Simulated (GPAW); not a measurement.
# A GW chain in GPAW: MgF2 (P4_2/mnm)

How does a plane-wave GW calculation on MgF2 (P4_2/mnm) run from the first input to the gap?

Method: LDA and many-body steps on it, plane waves, in GPAW 26.7.0.

Most raw output is cut from this account.

## Step 1: Set-up

The structure is tetragonal, space group P4_2/mnm (No. 136). The conventional cell has a = 4.625 Å, b = 4.625 Å, c = 3.052 Å, α = 90.00°, β = 90.00°, γ = 90.00°. Nearest to Mg lie 6 F at 1.98 to 2.00 Å. Nearest to F lie 3 Mg at 1.98 to 2.00 Å. Farther neighbours and most contacts between anions are not listed.

Coordinates:

```cif
data_structure
_symmetry_space_group_name_H-M 'P 1'
_symmetry_Int_Tables_number 1
_cell_length_a 4.6250
_cell_length_b 4.6250
_cell_length_c 3.0520
_cell_angle_alpha 90.000
_cell_angle_beta 90.000
_cell_angle_gamma 90.000
_cell_volume 65.28
loop_
_atom_site_label
_atom_site_type_symbol
_atom_site_fract_x
_atom_site_fract_y
_atom_site_fract_z
_atom_site_occupancy
Mg1 Mg 0.00000 0.00000 0.00000 1
Mg2 Mg 0.50000 0.50000 0.50000 1
F3 F 0.30300 0.30300 0.00000 1
F4 F 0.19700 0.80300 0.50000 1
F5 F 0.69700 0.69700 0.00000 1
F6 F 0.80300 0.19700 0.50000 1
```

The cell and positions come from the Crystallography Open Database and are kept as given unless a step says otherwise.

## Step 2: Ground state

This step: GPAW 26.7.0; DFT, LDA, plane waves, PAW.

The ground-state density comes first.

Contents of run.py:

```python
import json
import numpy as np
from gpaw.mpi import world
from ase import Atoms
from gpaw import GPAW, PW, FermiDirac

atoms = Atoms(['Mg', 'Mg', 'F', 'F', 'F', 'F'],
    cell=[[4.6250000000, 0.0000000000, 0.0000000000],
      [0.0000000000, 4.6250000000, 0.0000000000],
      [0.0000000000, 0.0000000000, 3.0520000000]],
    scaled_positions=[[0.0000000000, 0.0000000000, 0.0000000000],
      [0.5000000000, 0.5000000000, 0.5000000000],
      [0.3030000000, 0.3030000000, 0.0000000000],
      [0.1970000000, 0.8030000000, 0.5000000000],
      [0.6970000000, 0.6970000000, 0.0000000000],
      [0.8030000000, 0.1970000000, 0.5000000000]],
    pbc=(True, True, True))
calc = GPAW(mode=PW(600),
    xc='LDA',
    kpts={'size': (6, 6, 8), 'gamma': True},
    occupations=FermiDirac(0.001),
    nbands=-9,
    convergence={'density': 1e-6, 'bands': -3},
    maxiter=100,
    txt='gs.txt')
atoms.calc = calc
res = {'energy': atoms.get_potential_energy()}
kpts = calc.get_ibz_k_points()
res['kpts'] = kpts
res['eigenvalues'] = [calc.get_eigenvalues(kpt=k) for k in range(len(kpts))]
res['n_electrons'] = calc.get_number_of_electrons()
calc.write('gs.gpw')

if world.rank == 0:
    with open('result.json', 'w') as f:
        json.dump(res, f, default=lambda x: x.tolist())
```

Started as:

```console
$ mpirun -n 8 gpaw python run.py
```

It took 18 s on 8 MPI ranks of Arm Neoverse V1, shared host; peak memory 1.4 GiB; 2.3 min of CPU time.

Numbers from this step:

| Quantity | Value |
| --- | --- |
| total energy | -34.50 eV |
| gap | 6.767 eV |
| k of the valence top | 0, 0, 0 |
| k of the conduction bottom | 0, 0, 0 |
| least direct gap | 6.767 eV |

The gap is direct, at Γ.

## Step 3: Bands along the symmetry lines

The cheap functional maps the bands first; the places of the edges decide which points the dearer methods must see.

Contents of run.py:

```python
import json
import numpy as np
from gpaw.mpi import world
from gpaw import GPAW

path = [[0.000000, 0.000000, 0.000000],
    [0.000000, 0.062500, 0.000000],
    [0.000000, 0.125000, 0.000000],
    [0.000000, 0.187500, 0.000000],
    [0.000000, 0.250000, 0.000000],
    [0.000000, 0.312500, 0.000000],
    [0.000000, 0.375000, 0.000000],
    [0.000000, 0.437500, 0.000000],
    [0.000000, 0.500000, 0.000000],
    [0.062500, 0.500000, 0.000000],
    [0.125000, 0.500000, 0.000000],
    [0.187500, 0.500000, 0.000000],
    [0.250000, 0.500000, 0.000000],
    [0.312500, 0.500000, 0.000000],
    [0.375000, 0.500000, 0.000000],
    [0.437500, 0.500000, 0.000000],
    [0.500000, 0.500000, 0.000000],
    [0.437500, 0.437500, 0.000000],
    [0.375000, 0.375000, 0.000000],
    [0.312500, 0.312500, 0.000000],
    [0.250000, 0.250000, 0.000000],
    [0.187500, 0.187500, 0.000000],
    [0.125000, 0.125000, 0.000000],
    [0.062500, 0.062500, 0.000000],
    [0.000000, 0.000000, 0.000000],
    [0.000000, 0.000000, 0.062500],
    [0.000000, 0.000000, 0.125000],
    [0.000000, 0.000000, 0.187500],
    [0.000000, 0.000000, 0.250000],
    [0.000000, 0.000000, 0.312500],
    [0.000000, 0.000000, 0.375000],
    [0.000000, 0.000000, 0.437500],
    [0.000000, 0.000000, 0.500000],
    [0.000000, 0.062500, 0.500000],
    [0.000000, 0.125000, 0.500000],
    [0.000000, 0.187500, 0.500000],
    [0.000000, 0.250000, 0.500000],
    [0.000000, 0.312500, 0.500000],
    [0.000000, 0.375000, 0.500000],
    [0.000000, 0.437500, 0.500000],
    [0.000000, 0.500000, 0.500000],
    [0.062500, 0.500000, 0.500000],
    [0.125000, 0.500000, 0.500000],
    [0.187500, 0.500000, 0.500000],
    [0.250000, 0.500000, 0.500000],
    [0.312500, 0.500000, 0.500000],
    [0.375000, 0.500000, 0.500000],
    [0.437500, 0.500000, 0.500000],
    [0.500000, 0.500000, 0.500000],
    [0.437500, 0.437500, 0.500000],
    [0.375000, 0.375000, 0.500000],
    [0.312500, 0.312500, 0.500000],
    [0.250000, 0.250000, 0.500000],
    [0.187500, 0.187500, 0.500000],
    [0.125000, 0.125000, 0.500000],
    [0.062500, 0.062500, 0.500000],
    [0.000000, 0.000000, 0.500000],
    [0.000000, 0.500000, 0.000000],
    [0.000000, 0.500000, 0.062500],
    [0.000000, 0.500000, 0.125000],
    [0.000000, 0.500000, 0.187500],
    [0.000000, 0.500000, 0.250000],
    [0.000000, 0.500000, 0.312500],
    [0.000000, 0.500000, 0.375000],
    [0.000000, 0.500000, 0.437500],
    [0.000000, 0.500000, 0.500000],
    [0.500000, 0.500000, 0.000000],
    [0.500000, 0.500000, 0.062500],
    [0.500000, 0.500000, 0.125000],
    [0.500000, 0.500000, 0.187500],
    [0.500000, 0.500000, 0.250000],
    [0.500000, 0.500000, 0.312500],
    [0.500000, 0.500000, 0.375000],
    [0.500000, 0.500000, 0.437500],
    [0.500000, 0.500000, 0.500000]]
calc = GPAW('gs.gpw').fixed_density(kpts=path,
    symmetry='off',
    nbands=34,
    convergence={'bands': 30},
    txt='bands.txt')
res = {}
kpts = calc.get_ibz_k_points()
res['kpts'] = kpts
res['eigenvalues'] = [calc.get_eigenvalues(kpt=k) for k in range(len(kpts))]
res['n_electrons'] = calc.get_number_of_electrons()

if world.rank == 0:
    with open('result.json', 'w') as f:
        json.dump(res, f, default=lambda x: x.tolist())
```

Started as:

```console
$ mpirun -n 8 gpaw python run.py
```

Wall time 23 s (8 MPI ranks); peak memory 1.5 GiB; 3 min of CPU time.

This step gave:

- gap: 6.767 eV
- k of the valence top: 0, 0, 0
- k of the conduction bottom: 0, 0, 0
- least direct gap: 6.767 eV

The gap is 6.767 eV, as in the run before at this level.

The electronic bands at the labelled points (eV, zero at the top of the highest filled band):

| point | band 21 | band 22 | band 23 | band 24 | band 25 | band 26 | band 27 | band 28 |
| --- | --- | --- | --- | --- | --- | --- | --- | --- |
| Γ | -0.74 | -0.33 | -0.33 | 0.00 | 6.77 | 11.85 | 11.85 | 13.30 |
| halfway | -0.85 | -0.81 | -0.37 | -0.15 | 7.52 | 10.91 | 12.24 | 13.46 |
| X | -0.99 | -0.99 | -0.39 | -0.39 | 9.18 | 9.18 | 13.09 | 13.09 |
| halfway | -1.09 | -1.09 | -0.53 | -0.53 | 9.68 | 9.68 | 12.34 | 12.34 |
| M | -0.98 | -0.98 | -0.80 | -0.80 | 10.90 | 10.90 | 10.94 | 10.94 |
| halfway | -1.10 | -0.89 | -0.50 | -0.28 | 8.17 | 11.29 | 11.34 | 13.32 |
| Γ | -0.74 | -0.33 | -0.33 | 0.00 | 6.77 | 11.85 | 11.85 | 13.30 |
| halfway | -1.65 | -0.53 | -0.53 | -0.31 | 8.42 | 13.09 | 13.09 | 13.64 |
| Z | -1.19 | -1.19 | -0.88 | -0.88 | 11.50 | 11.50 | 14.55 | 14.55 |
| halfway | -0.97 | -0.97 | -0.79 | -0.79 | 11.78 | 11.78 | 14.08 | 14.08 |
| R | -0.75 | -0.75 | -0.68 | -0.68 | 12.38 | 12.38 | 13.11 | 13.11 |
| halfway | -0.73 | -0.73 | -0.58 | -0.58 | 12.51 | 12.51 | 13.12 | 13.12 |
| A | -0.62 | -0.62 | -0.49 | -0.49 | 12.90 | 12.90 | 12.95 | 12.95 |
| halfway | -0.91 | -0.79 | -0.72 | -0.71 | 11.95 | 12.06 | 13.81 | 14.16 |
| Z | -1.19 | -1.19 | -0.88 | -0.88 | 11.50 | 11.50 | 14.55 | 14.55 |
| jump to X | -0.99 | -0.99 | -0.39 | -0.39 | 9.18 | 9.18 | 13.09 | 13.09 |
| halfway | -0.94 | -0.94 | -0.49 | -0.49 | 10.34 | 10.34 | 14.16 | 14.16 |
| R | -0.75 | -0.75 | -0.68 | -0.68 | 12.38 | 12.38 | 13.11 | 13.11 |
| jump to M | -0.98 | -0.98 | -0.80 | -0.80 | 10.90 | 10.90 | 10.94 | 10.94 |
| halfway | -0.71 | -0.71 | -0.64 | -0.64 | 11.73 | 11.73 | 11.86 | 11.86 |
| A | -0.62 | -0.62 | -0.49 | -0.49 | 12.90 | 12.90 | 12.95 | 12.95 |

## Step 4: Empty states on the mesh, 4×4×4 mesh, 96 bands

The sums over transitions need many empty states on a uniform mesh; this step solves for them.

Contents of run.py:

```python
import json
import numpy as np
from gpaw.mpi import world
from gpaw import GPAW

calc = GPAW('gs.gpw').fixed_density(kpts={'size': (4, 4, 4), 'gamma': True},
    nbands=112,
    convergence={'bands': 96},
    txt='nscf.txt')
calc.write('full.gpw', mode='all')
res = {}
kpts = calc.get_ibz_k_points()
res['kpts'] = kpts
res['eigenvalues'] = [calc.get_eigenvalues(kpt=k) for k in range(len(kpts))]
res['n_electrons'] = calc.get_number_of_electrons()

if world.rank == 0:
    with open('result.json', 'w') as f:
        json.dump(res, f, default=lambda x: x.tolist())
```

Started as:

```console
$ mpirun -n 8 gpaw python run.py
```

Elapsed: 25 s, on 8 MPI ranks; peak memory 1.6 GiB; 3.3 min of CPU time.

This step gave:

```
gap                                                           : 6.767 eV
k of the valence top                                          : 0, 0, 0
k of the conduction bottom                                    : 0, 0, 0
least direct gap                                              : 6.767 eV
k points computed                                             : 21
lowest point of the top converged band, above the valence top : 57.0954 eV
```

On this mesh the gap is 6.767 eV.

## Step 5: Screening and self-energy, 4×4×4 mesh, 86 bands, screening to 70 eV

G0W0 replaces the xc potential by the self-energy, built once from these orbitals. Only a window of levels is corrected, while the sums run over the empty bands that the input names.

This step: G0W0 on LDA, plane waves, PAW.

Contents of run.py:

```python
import json
import numpy as np
from gpaw.mpi import world
from gpaw.response.g0w0 import G0W0

gw = G0W0('full.gpw',
    filename='gw',
    kpts=[0],
    bands=(22, 26),
    ecut=70,
    nbands=86,
    integrate_gamma='WS',
    ppa=True)
gw.calculate()
res = {mode: {k: v for k, v in r.items() if k != 'sigma_eskwn'}
       for mode, r in gw.all_results.items()}

if world.rank == 0:
    with open('result.json', 'w') as f:
        json.dump(res, f, default=lambda x: x.tolist())
```

Started as:

```console
$ mpirun -n 8 gpaw python run.py
```

Wall time 57 s (8 MPI ranks); peak memory 2.5 GiB; 7.5 min of CPU time.

Numbers from this step:

| Quantity | Value |
| --- | --- |
| G0W0 gap on the points computed | 11.26 eV |
| least direct G0W0 gap on the computed points | 11.26 eV |
| Z at the valence top | 0.8296 |
| Z at the conduction bottom | 0.8974 |
| starting gap on the mesh | 6.767 eV |
| k of the valence top | 0, 0, 0 |
| k of the conduction bottom | 0, 0, 0 |

The gap on the mesh goes from 6.77 eV to 11.26 eV, a correction of +4.49 eV.

Limits: finite bands, cutoff and mesh; coarse k mesh. v1 is the top filled band, c1 the lowest empty one. Levels before and after the correction, in eV, zero at the valence-band top of each column:

```csv
,conduction bottom,valence top
Kohn-Sham,6.77,0.00
G0W0,11.26,0.00
```

|  | level | energy (eV) |
| --- | --- | --- |
| Kohn-Sham | Γ v2 | -0.326 |
| Kohn-Sham | Γ v1 | 0.000 |
| Kohn-Sham | Γ c1 | 6.767 |
| Kohn-Sham | Γ c2 | 11.849 |
| G0W0 | Γ v2 | -0.267 |
| G0W0 | Γ v1 | 0.000 |
| G0W0 | Γ c1 | 11.262 |
| G0W0 | Γ c2 | 16.718 |

## Step 6: Where the time went

Times are wall times on 8 MPI ranks of Arm Neoverse V1, shared host, good to a factor of about two.

| step | time | share | memory (GiB) |
| --- | --- | --- | --- |
| ground state | 18 s | 14 % | 1.4 |
| bands along the symmetry lines | 23 s | 19 % | 1.5 |
| empty states on the mesh | 25 s | 21 % | 1.6 |
| screening and self-energy | 57 s | 46 % | 2.5 |

## Step 7: What came out

```json
{
 "LDA gap": "6.77 eV, direct",
 "G0W0 gap on the mesh": "11.26 eV",
 "GW settings": "4×4×4 mesh, 86 bands, screening to 70 eV, Godby-Needs plasmon pole",
 "known limits": "not at the basis limit; coarse k mesh"
}
```

In words: G0W0 moves the gap on the mesh from 6.77 eV to 11.26 eV (+4.49 eV), with Z of 0.83 and 0.90 at the edges. Only 1 of the mesh's irreducible points was corrected, so a valley elsewhere could overtake. The dearest step here is «screening and self-energy». Bands and cutoff are finite, so the gap is not at the basis limit. The miss can reach some tenths of an eV and take either sign; the mesh is an error of its own. These stock PAW sets were not made for GW. In the G0W0 run levels were corrected at 1 k point alone, so a gap called «on the mesh» is the least over those, and an edge elsewhere would be missed. The 4×4×4 mesh is coarse for this cell, which bears on the long-range parts of exchange and screening.

[Paths, hosts, dates, memory and timing lines, banners, echoed tables and standing remarks are left out of the program output.]

[Logs are printed without paths, hosts, clocks, repeated set-up lines and the standing remarks that a program may print on its own settings, such as how far it seeks lower states.]

[Runs of the session that timed out or met a known fault of the program may be left out.]

[Hosts, paths, dates, database ids (printed as entryN), source tags and the programs' standing remarks are cut or masked in the printed files.]
